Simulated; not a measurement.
# GdCd: which magnetic order is lowest

A self-consistent run ends on one state, which hangs on the start. Several orders of GdCd are therefore started and their energies compared.

Program: an electronic-structure code. Level of theory: PBEsol with U = 6 eV on Gd f; plane-wave spin-polarised DFT, collinear, default PAW files, self-consistent single point. Results are calculated unless marked as measured.

## 1. Set-up

It takes space group Pm-3m (No. 221, cubic). The conventional cell has a = 3.760 Å, b = 3.760 Å, c = 3.760 Å, α = 90.00°, β = 90.00°, γ = 90.00°. Gd has 8 Cd at 3.26 Å nearest. Cd has 8 Gd at 3.26 Å nearest. Farther neighbours are not listed.

## 2. Order 1, typed as ferro +

The first start has every moment pointing the same way.

input.yaml reads:

```yaml
crystal:
  lattice:
    - [3.75958674, 0.0, 0.0]
    - [0.0, 3.75958674, 0.0]
    - [0.0, 0.0, 3.75958674]
  atoms:
    - { symbol: Gd, position: [0.5, 0.5, 0.5], spin: 7.0 }
    - { symbol: Cd, position: [0.0, 0.0, 0.0] }
magnetization:
  spin_polarized: true
kpoints:
  mp_grid: { grid: [10, 10, 10] }
hamiltonian:
  xc: pbesol
  hubbard:
    sites: [{ species: Gd, l: f, u_eff: 6.0 }]
    projectors: ortho-atomic
scf:
  occupations: { method: fermi_dirac, width: 0.1 }
  lower_state_search: "off"
checkpoint:
  write: ground.run
  compress: false
  write_wavefunctions: false
  write_every: 100000
```

Run with:

```console
$ dft run input.yaml --threads 4 --pin off --max-ram 8192MiB --backend cpu --events-out ev --progress --plain --runs-dir out
```

Numbers of over 12 decimals in the logs are rounded to 6 here.

The program printed:

```text
Engine: dft, aarch64-unknown-linux-gnu
Pseudopotentials: kind: paw
Pseudopotential: Gd, paw, valence charge 18, recommended cutoff 420 eV (normal), Gd.paw
Pseudopotential: Cd, paw, valence charge 20, recommended cutoff 420 eV (normal), Cd.paw
Functional definition: PBEsol
  exchange = pbesol_x
  correlation = pbesol_c
Crystal: 2 atoms, lattice volume = 53.140 Å³
Basis set: ecut = 420 eV, 1021 PW (Γ)
Bands: 27, of which v1, the nominal top of the filled ones, is band 19 counted from 1 (18 counted from 0)
Symmetry: 48 space group operations
Space group: Pm-3m (ITA 221), of the structure as read, at distance tolerance 3.8e-5 Å
Magnetic group: BNS 221.92 (UNI 1594), of the structure as read, at distance tolerance 3.8e-5 Å
k-points: 56 of 1000
Non-local potential: Gd, projectors of the file, l = 0: 3, l = 1: 2, l = 2: 2, l = 3: 3
Non-local potential: Cd, projectors of the file, l = 0: 3, l = 1: 2, l = 2: 2, l = 3: 1
PAW form: soft (Blöchl's): semilocal exchange-correlation on the pseudo side does not see the compensation charge
PAW frozen core: Gd, regenerated for the run's functional, and the local potential with it (the file was generated under x = pbe(κ = 0.804, μ = 0.219515), c = pbe(β = 0.066725))
PAW frozen core: Cd, regenerated for the run's functional, and the local potential with it (the file was generated under x = pbe(κ = 0.804, μ = 0.219515), c = pbe(β = 0.066725))
PAW one-centre angular grid: Gd, 590 points (default); XC on 64 Gauss nodes
PAW one-centre angular grid: Cd, 590 points (default); XC on 64 Gauss nodes
Initial density: superposition of atomic densities (chi_scale 0.1, normalization cell)
Starting moments: Σ|m| = 7 μB on 1 of 2 sites
Initial wavefunctions: pseudopotential atomic-orbital guess
Functional: x = pbesol(κ = 0.804, μ = 0.123457), c = pbesol(β = 0.046)
SCF iter   1: F=—  HF=-17410.368253 eV  |F-HF|=—  |Δ(HF+E_count)|=         —  Δρ=2.37e-1 (↑1.89e-1 ↓2.37e-1)  dr2=1.81e0  dr2_m=2.20e1  M=8.002 μB ∫|m|=8.012 μB  β_m=1.00  ethr=3.10e-3  ⟨swp⟩=4.9  Hψ=10433  notcnv=0
preconditioner: auto → Kerker (q_TF=auto, 2.580 Å⁻¹)  [metal: Δε(μ)=0.040 eV  Ē_g=12.076 eV  σ=0.100 eV  W_gap=0.10  n_scr=18 (ndim 8)  ℏωp=27.0 eV  f_vac=0.000  D(μ)=0.89/eV (n_scr^D=6)]
spin=Collinear: Kerker preconditioning applied to the charge; magnetization (m = ρ↑ − ρ↓) channel mixes plain (no charge-response kernel on spin).
SCF iter   2: F=—  HF=-17406.384487 eV  |F-HF|=—  |Δ(HF+E_count)|=    3.98e0  Δρ=3.30e-2 (↑1.17e-2 ↓3.30e-2)  dr2=7.38e-1  dr2_m=1.26e-1  M=7.860 μB ∫|m|=7.867 μB  β_m=0.30  ethr=3.10e-3  ⟨swp⟩=2.4  Hψ=6653  notcnv=0  defer=94
SCF iter   3: F=—  HF=-17409.753035 eV  |F-HF|=—  |Δ(HF+E_count)|=    3.37e0  Δρ=1.68e-2 (↑1.47e-2 ↓1.68e-2)  dr2=5.43e-2  dr2_m=1.04e-1  M=7.835 μB ∫|m|=7.840 μB  β_m=1.00  ethr=1.94e-3  ⟨swp⟩=2.4  Hψ=5735  notcnv=0  defer=94
SCF iter   4: F=—  HF=-17410.965482 eV  |F-HF|=—  |Δ(HF+E_count)|=    1.21e0  Δρ=2.66e-3 (↑2.66e-3 ↓2.07e-3)  dr2=1.22e-2  dr2_m=4.94e-4  M=7.784 μB ∫|m|=7.787 μB  β_m=0.30  ethr=1.43e-4  ⟨swp⟩=2.6  Hψ=7084  notcnv=0
SCF iter   5: F=—  HF=-17411.814663 eV  |F-HF|=—  |Δ(HF+E_count)|=   8.49e-1  Δρ=2.57e-3 (↑2.57e-3 ↓2.51e-3)  dr2=5.48e-3  dr2_m=8.68e-4  M=7.778 μB ∫|m|=7.782 μB  β_m=0.30  ethr=3.20e-5  ⟨swp⟩=2.0  Hψ=5366  notcnv=0
SCF iter   6: F=—  HF=-17412.214801 eV  |F-HF|=—  |Δ(HF+E_count)|=   4.00e-1  Δρ=2.32e-3 (↑1.73e-3 ↓2.32e-3)  dr2=2.62e-3  dr2_m=7.66e-4  M=7.774 μB ∫|m|=7.777 μB  β_m=0.30  ethr=1.44e-5  ⟨swp⟩=2.0  Hψ=5076  notcnv=0
Mixer restart at iter 6: flushing history
spin-set hold released at iteration 6 (site moments contracting): the magnetisation degrees of freedom join the quasi-Newton model from the next iteration; the mixer history was flushed
SCF iter   7: F=—  HF=-17412.414543 eV  |F-HF|=—  |Δ(HF+E_count)|=   2.00e-1  Δρ=2.29e-3 (↑1.32e-3 ↓2.29e-3)  dr2=2.04e-3  dr2_m=7.57e-4  M=7.769 μB ∫|m|=7.772 μB  β_m=0.65  ethr=6.90e-6  ⟨swp⟩=2.0  Hψ=5156  notcnv=0
SCF iter   8: F=—  HF=-17412.612751 eV  |F-HF|=—  |Δ(HF+E_count)|=   1.98e-1  Δρ=1.04e-3 (↑1.04e-3 ↓6.98e-4)  dr2=1.35e-4  dr2_m=3.58e-4  M=7.756 μB ∫|m|=7.758 μB  β_m=0.65  ethr=5.38e-6  ⟨swp⟩=2.5  Hψ=5643  notcnv=0
SCF iter   9: F=—  HF=-17412.612654 eV  |F-HF|=—  |Δ(HF+E_count)|=   9.65e-5  Δρ=3.75e-4 (↑2.07e-4 ↓3.75e-4)  dr2=2.68e-5  dr2_m=3.71e-5  M=7.757 μB ∫|m|=7.759 μB  β_m=0.68  ethr=3.54e-7  ⟨swp⟩=2.0  Hψ=5290  notcnv=0
SCF iter  10: F=—  HF=-17412.612685 eV  |F-HF|=—  |Δ(HF+E_count)|=   3.03e-5  Δρ=1.58e-4 (↑1.58e-4 ↓1.21e-4)  dr2=9.06e-6  dr2_m=8.20e-6  M=7.756 μB ∫|m|=7.759 μB  β_m=0.81  ethr=7.05e-8  ⟨swp⟩=2.0  Hψ=4712  notcnv=0
SCF iter  11: F=—  HF=-17412.612691 eV  |F-HF|=—  |Δ(HF+E_count)|=   6.08e-6  Δρ=3.97e-5 (↑3.97e-5 ↓3.34e-5)  dr2=1.40e-6  dr2_m=4.43e-7  M=7.756 μB ∫|m|=7.759 μB  β_m=0.91  ethr=2.38e-8  ⟨swp⟩=2.0  Hψ=4690  notcnv=0
SCF iter  12: F=—  HF=-17412.612691 eV  |F-HF|=—  |Δ(HF+E_count)|=   2.47e-7  Δρ=8.48e-6 (↑8.45e-6 ↓8.48e-6)  dr2=1.22e-7  dr2_m=9.67e-9  M=7.757 μB ∫|m|=7.759 μB  β_m=0.90  ethr=3.68e-9  ⟨swp⟩=2.4  Hψ=4776  notcnv=0
SCF iter  13: F=-17412.612691 eV  HF=-17412.612691 eV  |F-HF|=6.37e-9  |Δ(HF+E_count)|=   1.29e-8  Δρ=2.73e-6 (↑2.19e-6 ↓2.73e-6)  dr2=8.69e-9  dr2_m=5.53e-10  M=7.757 μB ∫|m|=7.759 μB  ethr=2.63e-10  ⟨swp⟩=2.9  Hψ=6004  notcnv=0
SCF 1 converged in 13 iterations: F = -17412.612691 eV  dr2 = 8.69e-9
  greatest PAW one-centre occupation: 1.000 electrons in one spin orbital (limit 2), on the Cd atom at site 1 (counted from 0), in its partial waves of l = 0
SCF converged after 13 iterations
Magnetization: 7.7566 μB (22.8783 up, 15.1217 down)
Absolute magnetization: 7.7605 μB (∫|ρ↑−ρ↓|, with the PAW one-centre terms)
Spin contamination: 0.0123 ħ² per cell (⟨S²⟩ above its minimum at these occupations)
Per-site moments (μB) at R_I (Å): [(7.339327, 1.343058), (0.047868, 1.343058)]
Free energy (F): -17412.612691 eV
Harris-Foulkes:  -17412.612691 eV  (|F-HF|=6.37e-9)
Internal energy: -17412.568665 eV  (E = F + TS)
E sigma→0 (E₀):  -17412.590678 eV
Entropy (-TS):   -0.044026 eV (-22.013 meV/atom)
Fermi energy:    13.411849 eV
--- Per-component energies (eV) ---
  E_band       = -451.094145
  E_kinetic    = 910.005613
  E_local      = -5133.975323  (includes V_loc(G=0)·N_el)
  E_nonlocal   = 321.438401
  E_hartree    = 2293.459525
  E_xc         = -408.628107
  E_vxc        = -475.404721  (∫ρ·V_xc dr)
  E_hubbard    = 0.054563  (on-site DFT+U / exact-exchange correction)
  E_vhub       = -20.906346  (the Hubbard potential's part of the band-sum identity)
  E_paw        = -10356.267815  (= ΣΔE_a)
  E_vpaw       = -639.175515  (= ΣTr[D̂ρ^β])
  E_aug_tail   = 0.000013  (compensation charges beyond the density's cutoff)
  E_ewald      = -5039.658665
  E_core_change = 1.003131  (= ΣΔE_core)
  E_smearing   = -0.044026  (= −TS)
  E_closure    = -0.000000  (closes the sum)
  Σ components = -17412.612691   (vs F -17412.612691, Δ=0.00e0)
Occupation matrices written to <dir>
```

The job ended after 3.4 s (4 threads of Arm Neoverse V1, shared host; peak memory 0.44 GiB; 12 s of CPU time).

Reading the cycles: dr2 is the Hartree energy of the density residual (eV), the measure of convergence; HF is the Harris–Foulkes estimate of the energy, which meets the free energy F at convergence.

Site moment by atom:

| atom | site moment (μB) |
| --- | --- |
| Gd1 | 7.34 |
| Cd2 | 0.05 |

The run ends ferromagnetic, with moments up to 7.34 μB.

## 3. Run 2 (antiferro q=(1/2,1/2,1/2) +−)

Wavevectors q are in fractions of the reciprocal vectors of the first cell as typed.

Opposed moments come next; the k mesh has the same density, so that energies compare.

This order needs a doubled cell of 4 atoms.

input.yaml, the sections that differ from step 2:

```yaml
crystal:
  lattice:
    - [7.51917348, 0.0, 0.0]
    - [3.75958674, 3.75958674, 0.0]
    - [3.75958674, 0.0, 3.75958674]
  atoms:
    - { symbol: Gd, position: [0.75, 0.5, 0.5], spin: 7.0 }
    - { symbol: Gd, position: [0.25, 0.5, 0.5], spin: -7.0 }
    - { symbol: Cd, position: [0.0, 0.0, 0.0] }
    - { symbol: Cd, position: [0.5, 0.0, 0.0] }
kpoints:
  mp_grid: { grid: [5, 10, 10] }
output:
  write_density: true
  write_potential: true
  elf: true
  volumetric_format: npy
# magnetization, hamiltonian, scf, checkpoint: as in step 2
```

The program printed:

```text
[...]
Crystal: 4 atoms, lattice volume = 106.280 Å³
Basis set: ecut = 420 eV, 2085 PW (Γ)
Bands: 54, of which v1, the nominal top of the filled ones, is band 38 counted from 1 (37 counted from 0)
[... 1 set-up line as in the run before ...]
[...]
k-points: 28 of 500
[...]
Starting moments: Σ|m| = 14 μB on 2 of 4 sites
Starting magnetic order: antiferromagnet; a translation exchanges its spin sublattices: spin-degenerate at every k-point
[...]
SCF iter   1: F=—  HF=-34820.625174 eV  |F-HF|=—  |Δ(HF+E_count)|=         —  Δρ=2.15e-1 (↑2.15e-1 ↓2.15e-1)  dr2=3.61e0  dr2_m=4.41e1  M=0.000 μB ∫|m|=15.136 μB  β_m=1.00  ethr=3.10e-3  ⟨swp⟩=5.1  Hψ=4870  notcnv=0  defer=18
[...]
SCF iter  18: F=-34825.073217 eV  HF=-34825.073217 eV  |F-HF|=1.60e-8  |Δ(HF+E_count)|=   2.15e-7  Δρ=2.08e-6 (↑2.08e-6 ↓2.08e-6)  dr2=2.63e-8  dr2_m=1.45e-9  M=0.000 μB ∫|m|=14.664 μB  ethr=1.32e-10  ⟨swp⟩=2.1  Hψ=4830  notcnv=0
SCF 1 converged in 18 iterations: F = -34825.073217 eV  dr2 = 2.63e-8
[...]
SCF converged after 18 iterations
Magnetization: 0.0000 μB (38.0000 up, 38.0000 down)
Absolute magnetization: 14.6672 μB (∫|ρ↑−ρ↓|, with the PAW one-centre terms)
[...]
Per-site moments (μB) at R_I (Å): [(7.185079, 1.343058), (-7.185079, 1.343058), (-8.918470076161846e-16, 1.343058), (8.869348019095472e-16, 1.343058)]
Free energy (F): -34825.073217 eV
[...]
Internal energy: -34824.913881 eV  (E = F + TS)
E sigma→0 (E₀):  -34824.993549 eV
Entropy (-TS):   -0.159336 eV (-39.834 meV/atom)
Fermi energy:    13.473865 eV
[...]
--- Band table (eV; the first three rows and the last of 56) ---
  k-point 0 ↑: bands = [... 34 lower, 11.6397, 11.6397, 11.6397, 13.3341, 13.4404, 13.4404, 16.0718, 16.0718, ... 12 higher]
  k-point 1 ↑: bands = [... 34 lower, 11.2212, 11.7594, 11.7594, 13.4206, 13.4547, 13.9740, 16.0027, 16.0331, ... 12 higher]
  k-point 2 ↑: bands = [... 34 lower, 10.6161, 12.1000, 12.1000, 13.1398, 13.4933, 15.1646, 15.4840, 15.7257, ... 12 higher]
  k-point 27 ↓: bands = [... 34 lower, 9.2317, 12.7710, 12.8954, 13.1030, 13.5710, 14.4707, 14.7677, 14.8790, ... 12 higher]
Occupation matrices written to <dir>
```

Wall time 6.9 s (4 threads); peak memory 0.64 GiB; 24 s of CPU time.

Site moment by atom:

| atom | site moment (μB) |
| --- | --- |
| Gd1 | 7.19 |
| Gd2 | -7.19 |
| Cd3 | 0.00 |
| Cd4 | 0.00 |

The run ends antiferromagnetic, with moments up to 7.19 μB, 38.0 meV an atom above the first run in free energy.

## 4. Run 3 (antiferro q=(0,1/2,1/2) +−)

The density is converged from the given moments; the state reached depends on that start.

The cell is doubled to 4 atoms to hold this order.

This run holds the same structure in another cell (a 7.519 → 3.760 Å, b 5.317 → 7.519 Å, α 60.0 → 45.0°, β 45.0 → 90.0°, γ 45.0 → 90.0°).

input.yaml, the sections that differ from step 3:

```yaml
crystal:
  lattice:
    - [3.75958674, 0.0, 0.0]
    - [0.0, 7.51917348, 0.0]
    - [0.0, 3.75958674, 3.75958674]
  atoms:
    - { symbol: Gd, position: [0.5, 0.0, 0.5], spin: 7.0 }
    - { symbol: Gd, position: [0.5, 0.5, 0.5], spin: -7.0 }
    - { symbol: Cd, position: [0.0, 0.0, 0.0] }
    - { symbol: Cd, position: [0.0, 0.5, 0.0] }
kpoints:
  mp_grid: { grid: [10, 5, 10] }
# magnetization, hamiltonian, scf, checkpoint: as in step 3
# output: removed
```

The program printed:

```text
[...]
Crystal: 4 atoms, lattice volume = 106.280 Å³
Basis set: ecut = 420 eV, 2045 PW (Γ)
Bands: 54, of which v1, the nominal top of the filled ones, is band 38 counted from 1 (37 counted from 0)
Symmetry: 16 space group operations
[...]
k-points: 72 of 500
[...]
Starting moments: Σ|m| = 14 μB on 2 of 4 sites
[...]
Per-site moments (μB) at R_I (Å): [(7.273272, 1.343058), (-7.273272, 1.343058), (4.715490573093701e-16, 1.343058), (-4.9140471785901e-16, 1.343058)]
Free energy (F): -34825.124431 eV
[...]
Internal energy: -34824.963068 eV  (E = F + TS)
E sigma→0 (E₀):  -34825.043749 eV
Entropy (-TS):   -0.161363 eV (-40.341 meV/atom)
Fermi energy:    13.467708 eV
[...]
Occupation matrices written to <dir>
[key lines of the parts left out:]
SCF converged after 20 iterations
Magnetization: 0.0000 μB (38.0000 up, 38.0000 down)
```

Run time: 15 s. Hardware: 4 threads; peak memory 0.92 GiB; 57 s of CPU time.

Site moment by atom:

| atom | site moment (μB) |
| --- | --- |
| Gd1 | 7.27 |
| Gd2 | -7.27 |
| Cd3 | 0.00 |
| Cd4 | 0.00 |

The run ends antiferromagnetic, with moments up to 7.27 μB, 25.2 meV an atom above the first run in free energy.

## 5. Order 4, typed as antiferro q=(0,0,1/2) +−

The density is converged from the given moments; the state reached depends on that start.

This order needs a doubled cell of 4 atoms.

This run holds the same structure in another cell (b 7.519 → 3.760 Å, c 5.317 → 7.519 Å, α 45.0 → 90.0°).

input.yaml, the sections that differ from step 4:

```yaml
crystal:
  lattice:
    - [3.75958674, 0.0, 0.0]
    - [0.0, 3.75958674, 0.0]
    - [0.0, 0.0, 7.51917348]
  atoms:
    - { symbol: Gd, position: [0.5, 0.5, 0.25], spin: 7.0 }
    - { symbol: Gd, position: [0.5, 0.5, 0.75], spin: -7.0 }
    - { symbol: Cd, position: [0.0, 0.0, 0.0] }
    - { symbol: Cd, position: [0.0, 0.0, 0.5] }
kpoints:
  mp_grid: { grid: [10, 10, 5] }
# magnetization, hamiltonian, scf, checkpoint: as in step 4
```

The program printed:

```text
[...]
Crystal: 4 atoms, lattice volume = 106.280 Å³
Basis set: ecut = 420 eV, 2065 PW (Γ)
Bands: 54, of which v1, the nominal top of the filled ones, is band 38 counted from 1 (37 counted from 0)
[... 1 set-up line as in the run before ...]
[...]
k-points: 63 of 500
[...]
Starting moments: Σ|m| = 14 μB on 2 of 4 sites
[...]
Per-site moments (μB) at R_I (Å): [(7.280293, 1.343058), (-7.280293, 1.343058), (3.3541205067855556e-16, 1.343058), (-4.2089897434498126e-16, 1.343058)]
Free energy (F): -34825.152029 eV
[...]
Internal energy: -34825.011287 eV  (E = F + TS)
E sigma→0 (E₀):  -34825.081658 eV
Entropy (-TS):   -0.140742 eV (-35.185 meV/atom)
Fermi energy:    13.438612 eV
[...]
Occupation matrices written to <dir>
[key lines of the parts left out:]
SCF converged after 20 iterations
Magnetization: 0.0000 μB (38.0000 up, 38.0000 down)
```

The job ended after 12 s (4 threads; peak memory 0.85 GiB).

The run ends antiferromagnetic, with moments up to 7.28 μB, 18.3 meV an atom above the first run in free energy.

## 6. Energies of the orders

Lowest of the starts tried; no proof of the ground state. Ranking, by row:

| typed order | final state | order kept | energy over the lowest (meV an atom) | energy (meV a magnetic atom) | largest moment (μB) | net moment (μB a cell) | atoms |
| --- | --- | --- | --- | --- | --- | --- | --- |
| ferro + | ferromagnetic | yes | 0 | 0 | 7.339 | 7.757 | 2 |
| antiferro q=(0,0,1/2) +- | antiferromagnetic | yes | 18.34 | 36.68 | 7.28 | 0 | 4 |
| antiferro q=(0,1/2,1/2) +- | antiferromagnetic | yes | 25.24 | 50.48 | 7.273 | 0 | 4 |
| antiferro q=(1/2,1/2,1/2) +- | antiferromagnetic | yes | 38.04 | 76.08 | 7.185 | 0 | 4 |

## 7. Against a Heisenberg model

Couplings from a run on the lowest state (constrained moments), the nearest shells, then any above a tenth of the largest J:

| pair | distance (Å) | mean J (meV) | range within the shell (meV) |
| --- | --- | --- | --- |
| Gd–Gd | 3.76 | 2.85 | 0 |
| Gd–Gd | 5.32 | -0.183 | 0 |
| Gd–Gd | 6.51 | 0.392 | 0 |
| Gd–Gd | 7.52 | 0.121 | 0 |
| Gd–Gd | 8.41 | 0.102 | 0 |
| Gd–Gd | 9.21 | 0.0690 | 0 |
| Gd–Gd | 10.63 | 0.138 | 0 |

With E = −Σ J e·e over ordered pairs, summed pair by pair out to 11.28 Å, the orders cost (meV a magnetic atom):

| typed order | self-consistent | from the couplings |
| --- | --- | --- |
| ferro + | 0.0 | 0.0 |
| antiferro q=(0,0,1/2) +- | 36.7 | 18.7 |
| antiferro q=(0,1/2,1/2) +- | 50.5 | 25.6 |
| antiferro q=(1/2,1/2,1/2) +- | 76.1 | 45.8 |

## 8. Results

```
lowest state found                : ferromagnetic (typed ferro +)
largest site moment in that state : 7.34 μB
net moment a cell in that state   : 7.76 μB
next state                        : antiferromagnetic, 36.7 meV a magnetic atom higher
```

In words: Of the runs that finished, the ferromagnetic state from the start «ferro +» lies lowest, with moments up to 7.34 μB, 37 meV a magnetic atom below the next, an antiferromagnetic state. The moments on Gd change by no more than 3 % between the orders, so they keep their size. The couplings rank the orders as the self-consistent runs do; the largest miss is 30.3 meV, on an order at 76.1 meV. These are free energies at a smearing of 0.1 eV; extrapolated to zero width the step to the next state is 49.8 meV a magnetic atom.

To bear in mind: Only free energies at a smearing of 0.1 eV are compared; with states at the Fermi level the differences shift at zero width. Only 4 distinct collinear end states were compared; further patterns, canted and longer-period orders are not in the ranking. The cell is a computed entry of a database, at its computed volume; whether it is the phase that this substance takes at low temperature was not checked, so the results belong to this structure alone. The program's own search for lower states was off in the run that this rests on. The 4f shell is half filled, so it carries no orbital moment to first order.

[Logs and program files are shortened in this print: banners, set-up blocks, solver, clock and traceback lines can be left out without a mark of their own.]

[Logs are printed without paths, hosts, clocks, repeated set-up lines and the standing remarks that a program may print on its own settings, such as how far it seeks lower states.]

[Hosts, paths, dates, database ids (printed as entryN), source tags and the programs' standing remarks are cut or masked in the printed files.]

[Where a cell is said to come from a database of computed structures, the database is the Materials Project.]
